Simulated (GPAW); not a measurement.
Consider TiTe2 (P-3m1).

```xyz
3
Lattice="3.7770 0.0000 0.0000 -1.8885 3.2710 0.0000 0.0000 0.0000 6.4980" Properties=species:S:1:pos:R:3 pbc="T T T"
Te    0.0000    2.1807    4.7903
Te    1.8885    1.0903    1.7077
Ti    0.0000    0.0000    0.0000
```

Absorber: atom 1, with 3 Ti at 2.77 Å (pyramidal, site symmetry 3m). Method: GPAW, revPBE, excited-electron core hole (neutral cell), 12-atom cell with 7.5 Å between holes, 3×3×3 k points, dipole transitions, Gaussian full width 9.89 eV.

Predict the near-edge structure at the Te K edge.

Main maxima up to 27 eV above the zero (height): 11.4 eV (1.16). A K edge sees empty p states on the absorber. 

The Te K spectrum (energy from the lowest empty level; intensity scaled to a mean of 1 over the first 20 eV; polarised curves are means over the symmetry-equivalent atoms):

```tsv
E (eV)	isotropic	ε ⊥ c	ε ∥ c
-2.0	0.35	0.37	0.31
-1.4	0.40	0.42	0.36
-0.8	0.46	0.48	0.42
-0.2	0.51	0.53	0.48
0.4	0.57	0.59	0.54
1.0	0.63	0.64	0.60
1.6	0.68	0.69	0.66
2.2	0.73	0.74	0.72
2.8	0.78	0.78	0.77
3.4	0.83	0.83	0.83
4.0	0.87	0.87	0.88
4.6	0.91	0.90	0.92
5.2	0.95	0.94	0.97
5.8	0.98	0.97	1.00
6.4	1.02	1.01	1.04
7.0	1.05	1.04	1.07
7.6	1.08	1.07	1.09
8.2	1.10	1.09	1.11
8.8	1.12	1.12	1.13
9.4	1.14	1.14	1.14
10.0	1.15	1.15	1.15
10.6	1.16	1.16	1.15
11.2	1.16	1.17	1.15
11.8	1.16	1.17	1.15
12.4	1.16	1.17	1.14
13.0	1.15	1.16	1.13
13.6	1.13	1.15	1.11
14.2	1.12	1.13	1.09
14.8	1.10	1.11	1.08
15.4	1.08	1.09	1.06
16.0	1.06	1.07	1.05
16.6	1.05	1.05	1.03
17.2	1.03	1.04	1.02
17.8	1.02	1.02	1.02
18.4	1.01	1.01	1.02
19.0	1.01	1.01	1.02
19.6	1.01	1.00	1.03
20.2	1.01	1.00	1.04
20.8	1.02	1.00	1.05
21.4	1.03	1.01	1.07
22.0	1.04	1.02	1.08
22.6	1.06	1.04	1.10
23.2	1.07	1.05	1.12
23.8	1.09	1.07	1.14
24.4	1.11	1.09	1.15
25.0	1.13	1.11	1.16
25.6	1.14	1.13	1.17
26.2	1.16	1.15	1.18
26.8	1.17	1.17	1.19
27.4	1.18	1.18	1.19
28.0	1.19	1.19	1.19
28.6	1.20	1.20	1.18
29.2	1.19	1.21	1.17
29.8	1.19	1.20	1.16
30.4	1.18	1.20	1.15
31.0	1.16	1.18	1.13
31.6	1.14	1.16	1.11
```

The script folds with a Gaussian, whereas the core hole's own line is a Lorentzian, so the onset is too steep and the first peak too high. The unit cell's mesh shows no gap over 0.35 eV. That is right for a metallic compound; for a small-gap or correlated insulator it would be the fault of the functional or of the assumed magnetic order, and the hole would be screened too well. The structure is a published determination, not relaxed.

What the underlying runs cost (GPAW, revPBE, TiTe2, cutoff 430 eV), all on 4 MPI ranks of Arm Neoverse V2, shared host:

| run | atoms | k-mesh | spectrum's k-mesh | empty bands | core hole | wall time |
| --- | --- | --- | --- | --- | --- | --- |
| SCF | 3 | 8×8×4 | – | – | – | 6.8 s |
| core-level spectrum | 12 | 3×3×3 | 3×3×3 | 213 | XCH | 5 min |

[Banner, clock and machine lines of the logs are left out without a mark of their own.]

[Logs are printed without paths, hosts, clocks, repeated set-up lines and the standing remarks that a program may print on its own settings, such as how far it seeks lower states.]

[Hosts, paths, dates, database ids (printed as entryN), source tags and the programs' standing remarks are cut or masked in the printed files.]

[Lists of maxima count a maximum above −3 eV only where it reaches 4 % of the highest in the window and stands out from its surroundings by 2 % of it (1.5 % where it reaches 55 %); shoulders and weaker maxima are passed over, and of the rest the first, up to two pre-edge ones and the few strongest are named.]
